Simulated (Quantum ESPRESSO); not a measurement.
# MgSe (F-43m): the Mg K absorption edge

Aim: the near-edge shape at the Mg K edge of MgSe (F-43m), and what the core hole does to it.

Main program and level: Quantum ESPRESSO 7.5; X-ray absorption near-edge structure, plane-wave PAW PBEsol, one-electron final states by a Lanczos continued fraction.

## (1) Starting point

Symmetry: F-43m, No. 216, cubic system. Conventional cell: a = 5.938 Å, b = 5.938 Å, c = 5.938 Å, α = 90.00°, β = 90.00°, γ = 90.00°. Nearest to Se lie 4 Mg at 2.57 Å. Nearest to Mg lie 4 Se at 2.57 Å. Farther neighbours and most contacts between anions are not listed.

## (2) Ground state of the crystal

The ground state comes first: it tells whether the system has a gap, which decides how the excited electron is treated.

File scf.in:

```
&control
   calculation='scf', prefix='x', pseudo_dir='../pp', outdir='tmp', tprnfor=.true.
/
&system
   ibrav=0, nat=2, ntyp=2, nbnd=8
   ecutwfc=40, ecutrho=220
   occupations='smearing', smearing='mv', degauss=0.015
/
&electrons
   conv_thr=2.0e-08, electron_maxstep=120
   mixing_beta=0.5
/
ATOMIC_SPECIES
Se 1.0 Se.pbesol-n-kjpaw.UPF
Mg3 1.0 Mg.pbesol-nx-kjpaw.UPF
CELL_PARAMETERS angstrom
  0.00000000 2.96892769 2.96892769
  2.96892769 0.00000000 2.96892769
  2.96892769 2.96892769 0.00000000
ATOMIC_POSITIONS crystal
Se   0.75000000 0.75000000 0.75000000
Mg3  0.00000000 0.00000000 0.00000000
K_POINTS automatic
8 8 8 0 0 0
```

File Se.pbesol-n-kjpaw.ld1.in:

```
&input
   title='Se', zed=34., rel=1, iswitch=3, dft='PBESOL',
   config='[Ar] 4s2 4p4 3d10 4d-1'
/
&inputp
   file_pseudopw='Se.pbesol-n-kjpaw.UPF', author='',
   lpaw=.true.,
   pseudotype=3,
   lloc=2,
   which_augfun='PSQ',
   rmatch_augfun_nc=.true.,
   nlcc=.true.,
   new_core_ps=.true.,
   rcore=1.8,
   tm=.true.,
   lgipaw_reconstruction=.true., use_paw_as_gipaw=.true.
/
5
4S  1  0  2.00  0.00  1.50  1.90  0.0
4S  1  0  0.00  0.30  1.50  1.90  0.0
4P  2  1  4.00  0.00  1.50  1.90  0.0
4P  2  1  0.00  0.30  1.50  1.90  0.0
4D  3  2 -2.00  0.50  1.90  1.90  0.0
```

File Mg.pbesol-nx-kjpaw.ld1.in:

```
&input
   title='Mg', zed=12., rel=1, iswitch=3, dft='PBESOL',
   config='[Ne] 3s2 3p0 3d-1'
/
&inputp
   file_pseudopw='Mg.pbesol-nx-kjpaw.UPF', author='',
   lpaw=.true.,
   pseudotype=3,
   lloc=-1,
   rcloc=2.0,
   which_augfun='PSQ',
   rmatch_augfun_nc=.true.,
   nlcc=.true.,
   new_core_ps=.true.,
   rcore=1.6,
   tm=.true.,
   lgipaw_reconstruction=.true., use_paw_as_gipaw=.true.
/
6
3S  1  0  2.00  0.00  1.80  2.10  0.0
3S  1  0  0.00  4.00  1.80  2.10  0.0
3P  2  1  0.00  0.00  1.80  2.10  0.0
3P  2  1  0.00  3.00  1.80  2.10  0.0
3D  3  2  0.00  0.10  1.80  2.10  0.0
3D  3  2  0.00  1.00  1.80  2.10  0.0
```

Started as:

```
$ OMP_NUM_THREADS=1 mpirun --oversubscribe --bind-to none -np 4 pw.x -nk 4 -in scf.in > scf.out
```

What it wrote:

```text
     [... banner and references ...]
using ibrav=0 with symmetry is DISCOURAGED, use correct ibrav instead

     G-vector sticks info
     --------------------

     Using Slab Decomposition

     bravais-lattice index     =            0
     lattice parameter (alat)  =       7.9344  a.u.
     unit-cell volume          =     353.2039 (a.u.)^3
     number of atoms/cell      =            2
     number of atomic types    =            2
     number of electrons       =         8.00
     number of Kohn-Sham states=            8
     kinetic-energy cutoff     =      40.0000  Ry
     charge density cutoff     =     220.0000  Ry
     scf convergence threshold =      2.0E-08
     mixing beta               =       0.5000
     number of iterations used =            8  plain     mixing
     Exchange-correlation= SLA  PW   PSX  PSC
                           (   1   4  10   8   0   0   0)

     celldm(1)=   7.934389  celldm(2)=   0.000000  celldm(3)=   0.000000
     celldm(4)=   0.000000  celldm(5)=   0.000000  celldm(6)=   0.000000

     crystal axes: (cart. coord. in units of alat)
               a(1) = (   0.000000   0.707107   0.707107 )
               a(2) = (   0.707107   0.000000   0.707107 )
               a(3) = (   0.707107   0.707107   0.000000 )

     reciprocal axes: (cart. coord. in units 2 pi/alat)
               b(1) = ( -0.707107  0.707107  0.707107 )
               b(2) = (  0.707107 -0.707107  0.707107 )
               b(3) = (  0.707107  0.707107 -0.707107 )

     PseudoPot. #1 for Se:     Pseudo is Projector augmented-wave + core cor, Zval =  6.0

     PseudoPot. #2 for Mg:     Pseudo is Projector augmented-wave + core cor, Zval =  2.0

     atomic species   valence    mass     pseudopotential
     Se                6.00     1.00000     Se( 1.00)
     Mg3               2.00     1.00000     Mg( 1.00)

     24 Sym. Ops. (no inversion) found

   Cartesian axes

     site n.     atom                  positions (alat units)
         1        Se     tau(   1) = (   1.0606602   1.0606602   1.0606602  )
         2        Mg3    tau(   2) = (   0.0000000   0.0000000   0.0000000  )

     number of k points=    29  Marzari-Vanderbilt smearing, width (Ry)=  0.0150
                       cart. coord. in units 2pi/alat
        k(    1) = (   0.0000000   0.0000000   0.0000000), wk =   0.0039062
        k(    2) = (   0.0883883   0.0883883  -0.0883883), wk =   0.0312500
        k(    3) = (   0.1767767   0.1767767  -0.1767767), wk =   0.0312500
        k(    4) = (   0.2651650   0.2651650  -0.2651650), wk =   0.0312500
        k(    5) = (  -0.3535534  -0.3535534   0.3535534), wk =   0.0156250
[...]
k(   27) = (   0.0000000  -0.3535534   0.5303301), wk =   0.0937500
        k(   28) = (  -0.7071068   0.1767767  -0.0000000), wk =   0.0468750
        k(   29) = (  -0.7071068   0.3535534   0.0000000), wk =   0.0234375

     Dense  grid:    19579 G-vectors     FFT dimensions: (  40,  40,  40)

     Smooth grid:    12039 G-vectors     FFT dimensions: (  32,  32,  32)

     Initial potential from superposition of free atoms

     starting charge       7.9990, renormalised to       8.0000
     Starting wfcs are    8 randomized atomic wfcs
     Checking if some PAW data can be deallocated...

     per-process dynamical memory:    23.2 Mb

     Self-consistent Calculation

     iteration #  1     ecut=    40.00 Ry     beta= 0.50
     Davidson diagonalization with overlap
     ethr =  1.00E-02,  avg # of iterations =  4.2

     total energy              =    -218.84818184 Ry
     estimated scf accuracy    <       0.08161752 Ry

     iteration #  2     ecut=    40.00 Ry     beta= 0.50
     Davidson diagonalization with overlap
     ethr =  1.02E-03,  avg # of iterations =  2.0

     total energy              =    -218.86483115 Ry
     estimated scf accuracy    <       0.00412456 Ry

     iteration #  3     ecut=    40.00 Ry     beta= 0.50
[...]
total energy              =    -218.86497335 Ry
     estimated scf accuracy    <       0.00000128 Ry

     iteration #  6     ecut=    40.00 Ry     beta= 0.50
     Davidson diagonalization with overlap
     ethr =  1.60E-08,  avg # of iterations =  2.0

     total energy              =    -218.86497381 Ry
     estimated scf accuracy    <       0.00000080 Ry

     iteration #  7     ecut=    40.00 Ry     beta= 0.50
     Davidson diagonalization with overlap
     ethr =  1.00E-08,  avg # of iterations =  1.0

     total energy              =    -218.86497390 Ry
     estimated scf accuracy    <       0.00000003 Ry

     iteration #  8     ecut=    40.00 Ry     beta= 0.50
     Davidson diagonalization with overlap
     ethr =  3.77E-10,  avg # of iterations =  2.0

     End of self-consistent calculation

          k = 0.0000 0.0000 0.0000 (  1459 PWs)   bands (ev):

    -9.5117   2.1304   2.1304   2.1304   4.6491   9.1982   9.1982   9.1982

          k = 0.0884 0.0884-0.0884 (  1486 PWs)   bands (ev):

    -9.4378   1.3348   2.0693   2.0693   5.4068   9.0279   9.3754   9.3754

          k = 0.1768 0.1768-0.1768 (  1495 PWs)   bands (ev):

    -9.2478   0.1180   1.9328   1.9328   6.2151   9.2267   9.4525   9.4525

          k = 0.2652 0.2652-0.2652 (  1504 PWs)   bands (ev):

    -9.0386  -0.7915   1.8091   1.8091   6.3152   9.1469   9.1469   9.9402

          k =-0.3536-0.3536 0.3536 (  1502 PWs)   bands (ev):

    -8.9449  -1.1282   1.7611   1.7611   6.2698   8.9913   8.9913  10.1713

          k = 0.1768 0.0000 0.0000 (  1491 PWs)   bands (ev):

[...]
k = 0.2652 0.0884-0.0884 (  1499 PWs)   bands (ev):

[...]
k = 0.3536 0.1768-0.1768 (  1497 PWs)   bands (ev):

[...]
k =-0.2652-0.4419 0.4419 (  1507 PWs)   bands (ev):

[...]
k =-0.1768-0.3536 0.3536 (  1508 PWs)   bands (ev):

[...]
k =-0.0884-0.2652 0.2652 (  1512 PWs)   bands (ev):

[...]
k = 0.0000-0.1768 0.1768 (  1498 PWs)   bands (ev):

[...]
k = 0.3536 0.0000 0.0000 (  1491 PWs)   bands (ev):

[...]
k = 0.4419 0.0884-0.0884 (  1511 PWs)   bands (ev):

[...]
k =-0.1768-0.5303 0.5303 (  1504 PWs)   bands (ev):

[...]
k = 0.0000-0.3536 0.3536 (  1522 PWs)   bands (ev):

[...]
k = 0.5303-0.0000 0.0000 (  1524 PWs)   bands (ev):

[...]
k = 0.0000-0.5303 0.5303 (  1514 PWs)   bands (ev):

[...]
k =-0.7071 0.0000 0.0000 (  1524 PWs)   bands (ev):

[...]
k = 0.3536 0.1768 0.0000 (  1510 PWs)   bands (ev):

[...]
k =-0.1768-0.3536 0.5303 (  1514 PWs)   bands (ev):

[...]
k =-0.1768-0.5303 0.7071 (  1502 PWs)   bands (ev):

[...]
k =-0.0884-0.4419 0.6187 (  1514 PWs)   bands (ev):

[...]
k = 0.0000-0.3536 0.5303 (  1511 PWs)   bands (ev):

    -8.8134  -0.4717   0.2058   1.2285   7.3149   8.5751   9.5606  10.8837

          k =-0.7071 0.1768-0.0000 (  1520 PWs)   bands (ev):

    -8.7572  -0.6732   0.6655   0.8433   6.1187   7.6887  11.3397  11.6145

          k =-0.7071 0.3536 0.0000 (  1540 PWs)   bands (ev):

    -8.7541  -0.3709   0.2121   0.7004   7.2074   9.2614   9.5967   9.7328

     the Fermi energy is     3.6059 ev

!    total energy              =    -218.86497391 Ry
     total all-electron energy =     -5256.874012 Ry
     estimated scf accuracy    <          3.3E-09 Ry
     smearing contrib. (-TS)   =      -0.00000000 Ry
     internal energy E=F+TS    =    -218.86497391 Ry

     The total energy is F=E-TS. E is the sum of the following terms:
     one-electron contribution =       0.47894738 Ry
     hartree contribution      =       3.33883732 Ry
     xc contribution           =     -10.59400732 Ry
     ewald contribution        =     -18.05920893 Ry
     one-center paw contrib.   =    -194.02954236 Ry

     convergence has been achieved in   8 iterations

     Forces acting on atoms (cartesian axes, Ry/au):

     atom    1 type  1   force =    -0.00000000   -0.00000000    0.00000000
     atom    2 type  2   force =     0.00000000    0.00000000   -0.00000000

     Total force =     0.000000     Total SCF correction =     0.000000

     XML data file, charge density, pseudopotentials, collected wavefunctions

=------------------------------------------------------------------------------=
   JOB DONE.
=------------------------------------------------------------------------------=
```

The job ended after 3.7 s (4 MPI ranks of Intel Xeon Platinum 8488C (Sapphire Rapids), shared host; peak memory 0.07 GiB).

Absorbing atoms carry a label of their own (element plus a letter or digit), as the spectrum program needs them as separate species.

The mesh shows a gap of 2.52 eV, so the hole is first treated in a charged cell, without the excited electron.

## (3) Spectrum without a core hole, Mg atom 2

This cheap baseline ignores the attraction of the hole: it shows the absorber's empty states as they are in the ground state.

The absorber has 4 Se at 2.57 Å (tetrahedral, site symmetry -43m).

File xspectra.in:

```
&input_xspectra
   calculation='xanes_dipole', edge='K'
   prefix='x', outdir='tmp', xiabs=2, xe0=3.3898
   xonly_plot=.false., x_save_file='xanes.sav'
   xniter=3000, xcheck_conv=20, xerror=0.005
   xcoordcrys=.false., xepsilon(1)=1, xepsilon(2)=0, xepsilon(3)=0
/
&plot
   xnepoint=413, xemin=-10, xemax=45, terminator=.true., cut_occ_states=.true.
   xgamma=0.4
/
&pseudos
   filecore='../Mg.wfc'
/
&cut_occ
   cut_desmooth=0.1, cut_stepl=0.05, cut_stepu=0.05, cut_ierror=1e-5
/
7 7 7 0 0 0
```

Started as:

```
$ OMP_NUM_THREADS=1 mpirun --oversubscribe --bind-to none -np 4 xspectra.x -nk 4 -in xspectra.in > xspectra.out
```

What it wrote:

```text
     [... banner and references ...]
Reading input_file

     calculation: xanes_dipole

     xepsilon  [cartesian coordinates]:   1.000000   0.000000   0.000000

     xonly_plot: FALSE
        => complete calculation: Lanczos + spectrum plot

     filecore (core-wavefunction file): ../Mg.wfc

     main plot parameters:
        cut_occ_states: TRUE
        gamma_mode:  constant
        -> using xgamma [eV]:  0.40
        xemin [eV]: -10.00
        xemax [eV]:  45.00
        xnepoint:  413
        xe0 [eV]:   3.389800 (energy zero read in input file)

[...]
Results of STEP 1 successfully written in x_save_file
     x_save_file name:
     ->  xanes.sav
     x_save_file version:  2

     ... End STEP 1 ...

     ... Begin STEP 2 ...

     The spectrum is calculated using the following parameters:
        xe0 [eV]:    3.3898
        the occupied states are elimintate from the spectrum
        xemin [eV]: -10.00
        xemax [eV]:  45.00
        xnepoint:  413
        constant broadening parameter [eV]:    0.400
        Core level energy [eV]:  -1303.
         (from electron binding energy of neutral atoms in X-ray data booklet)

     Cross-section successfully written in xanes.dat

     ... End STEP 2 ...

                                END JOB XSpectra
```

Wall time 14 s (4 MPI ranks); peak memory 0.08 GiB.

The Mg K spectrum, Mg atom 2, no core hole (energy from the lowest empty level; intensity scaled to a mean of 1 over the first 20 eV; the points at xe0, where the cut of filled states can leave a spike, are interpolated):

```tsv
E (eV)	intensity
-2.0	0.03
-1.5	0.04
-1.0	0.04
-0.5	0.05
0.0	0.07
0.5	0.11
1.0	0.19
1.5	0.34
2.0	0.49
2.5	0.54
3.0	0.51
3.5	0.72
4.0	0.88
4.5	1.21
5.0	1.62
5.5	1.36
6.0	1.13
6.5	1.03
7.0	0.90
7.5	1.09
8.0	1.33
8.5	1.16
9.0	1.05
9.5	0.90
10.0	0.81
10.5	0.72
11.0	0.95
11.5	1.60
12.0	1.81
12.5	1.39
13.0	1.14
13.5	0.78
14.0	0.80
14.5	1.04
15.0	1.21
15.5	1.27
16.0	1.21
16.5	1.07
17.0	1.01
17.5	1.08
18.0	1.15
18.5	1.36
19.0	1.24
19.5	1.22
20.0	0.97
20.5	0.93
21.0	1.01
21.5	1.09
22.0	1.13
22.5	1.08
23.0	1.20
23.5	1.08
24.0	1.08
24.5	0.91
25.0	0.93
25.5	0.95
26.0	0.81
26.5	0.84
27.0	0.91
27.5	0.87
28.0	0.87
28.5	0.88
29.0	1.07
29.5	0.97
30.0	1.24
30.5	1.48
31.0	1.28
31.5	1.00
32.0	0.87
```

Main maxima below 24 eV (height): 4.9 eV (1.62), 8.0 eV (1.33), 11.8 eV (1.89), 15.7 eV (1.28), 18.6 eV (1.38) and 19.3 eV (1.27). A K edge sees empty p states on the absorber.

## (4) Another broadening

The final state's lifetime shortens with energy, so measured features broaden above the edge; the saved Lanczos coefficients are redrawn with a width that grows.

File xspectra_plot.in:

```
&input_xspectra
   calculation='xanes_dipole', edge='K'
   prefix='x', outdir='tmp', xiabs=2, xe0=3.3898
   xonly_plot=.true., x_save_file='xanes.sav'
   xniter=3000, xcheck_conv=20, xerror=0.005
   xcoordcrys=.false., xepsilon(1)=1, xepsilon(2)=0, xepsilon(3)=0
/
&plot
   xnepoint=413, xemin=-10, xemax=45, terminator=.true., cut_occ_states=.true.
   gamma_mode='variable', gamma_energy(1)=4, gamma_energy(2)=25, gamma_value(1)=0.3, gamma_value(2)=2.5
/
&pseudos
   filecore='../Mg.wfc'
/
&cut_occ
   cut_desmooth=0.1, cut_stepl=0.05, cut_stepu=0.05, cut_ierror=1e-5
/
7 7 7 0 0 0
```

Started as:

```
$ OMP_NUM_THREADS=1 xspectra.x -in xspectra_plot.in > xspectra_plot.out
```

What it wrote:

```text
     [... banner and references ...]
Reading input_file
     -------------------------------------------------------------------------

     calculation: xanes_dipole

     xonly_plot: TRUE
        => only the spectrum plot

     main plot parameters:
        cut_occ_states: TRUE
        gamma_mode:  variable
        -> first, constant up to point ( 4.00, 0.30) [eV]
        -> then, linear up to point (25.00, 2.50) [eV]
        -> finally, constant up to xemax
        xemin [eV]: -10.00
        xemax [eV]:  45.00
        xnepoint:  413
[...]
xemin [eV]: -10.00
        xemax [eV]:  45.00
        xnepoint:  413
        energy-dependent broadening parameter:
         -> first, constant up to point ( 4.00, 0.30) [eV]
         -> then, linear up to point (25.00, 2.50) [eV]
         -> finally, constant up to xemax
        Core level energy [eV]:  -1303.
         (from electron binding energy of neutral atoms in X-ray data booklet)

     Cross-section successfully written in xanes.dat

     -------------------------------------------------------------------------
                                END JOB XSpectra
     -------------------------------------------------------------------------
[key lines of the parts left out:]
Fermi level [eV]:   2.1304
```

Wall time 5.5 s (1 MPI rank); peak memory 0.05 GiB.

With a Lorentzian half width 0.3 eV up to 4 eV, rising linearly to 2.5 eV at 25 eV (counted from xe0, 1.3 eV below the zero used here), the maxima are 2.5 eV (0.57), 4.9 eV (1.53), 8.0 eV (1.19), 12.0 eV (1.30) and 18.4 eV (1.13).

## (5) Supercell without a hole, the energy reference

The photon energy needs a difference of total energies, so the cell and mesh of the coming hole run are first run without a hole.

File scf.in:

```
&control
   calculation='scf', prefix='x', pseudo_dir='../pp', outdir='tmp', tprnfor=.true.
/
&system
   ibrav=0, nat=8, ntyp=2, nbnd=20
   ecutwfc=40, ecutrho=220
   occupations='fixed'
/
&electrons
   conv_thr=8.0e-08, electron_maxstep=120
   mixing_beta=0.5
/
ATOMIC_SPECIES
Se 1.0 Se.pbesol-n-kjpaw.UPF
Mg 1.0 Mg.pbesol-nx-kjpaw.UPF
CELL_PARAMETERS angstrom
  0.00000000 0.00000000 5.93785539
  5.93785539 0.00000000 0.00000000
  0.00000000 5.93785539 0.00000000
ATOMIC_POSITIONS crystal
Se   0.75000000 0.75000000 0.75000000
Se   0.75000000 0.25000000 0.25000000
Se   0.25000000 0.25000000 0.75000000
Se   0.25000000 0.75000000 0.25000000
Mg   0.00000000 0.00000000 0.00000000
Mg   0.00000000 0.50000000 0.50000000
Mg   0.50000000 0.50000000 0.00000000
Mg   0.50000000 0.00000000 0.50000000
K_POINTS automatic
3 3 3 0 0 0
```

Started as:

```
$ OMP_NUM_THREADS=1 mpirun --oversubscribe --bind-to none -np 4 pw.x -nk 4 -in scf.in > scf.out
```

What it wrote:

```text
     [... banner and references ...]
[banner, memory and clock lines left out]
Found identity + (  0.0000  0.5000  0.5000) symmetry
     This is a supercell, fractional translations are disabled
     using ibrav=0 with symmetry is DISCOURAGED, use correct ibrav instead

     G-vector sticks info

     bravais-lattice index     =            0
     lattice parameter (alat)  =      11.2209  a.u.
     unit-cell volume          =    1412.8155 (a.u.)^3
     number of atoms/cell      =            8
[...]
atom    2 type  1   force =    -0.00000047   -0.00000047    0.00000047
     atom    3 type  1   force =    -0.00000047    0.00000047   -0.00000047
[...]
atom    7 type  2   force =     0.00000000    0.00000000    0.00000000
     atom    8 type  2   force =     0.00000000    0.00000000    0.00000000

     Total force =     0.000002     Total SCF correction =     0.000013
     SCF correction compared to forces is large: reduce conv_thr to get better values

     XML data file, charge density, pseudopotentials, collected wavefunctions
[key lines of the parts left out:]
!    total energy              =    -875.45944793 Ry
convergence has been achieved in   7 iterations
```

Elapsed: 7.7 s, on 4 MPI ranks; peak memory 0.16 GiB.

Reference energy: -286093.652 eV with the cores included.

(Continued in part 2 of 3.)

[Banner, clock and machine lines of the logs are left out without a mark of their own.]

[Logs are printed without paths, hosts, clocks, repeated set-up lines and the standing remarks that a program may print on its own settings, such as how far it seeks lower states.]

[Hosts, paths, dates, database ids (printed as entryN), source tags and the programs' standing remarks are cut or masked in the printed files.]

[Lists of maxima count a maximum above −3 eV only where it reaches 4 % of the highest in the window and stands out from its surroundings by 2 % of it (1.5 % where it reaches 55 %); shoulders and weaker maxima are passed over, and of the rest the first, up to two pre-edge ones and the few strongest are named.]
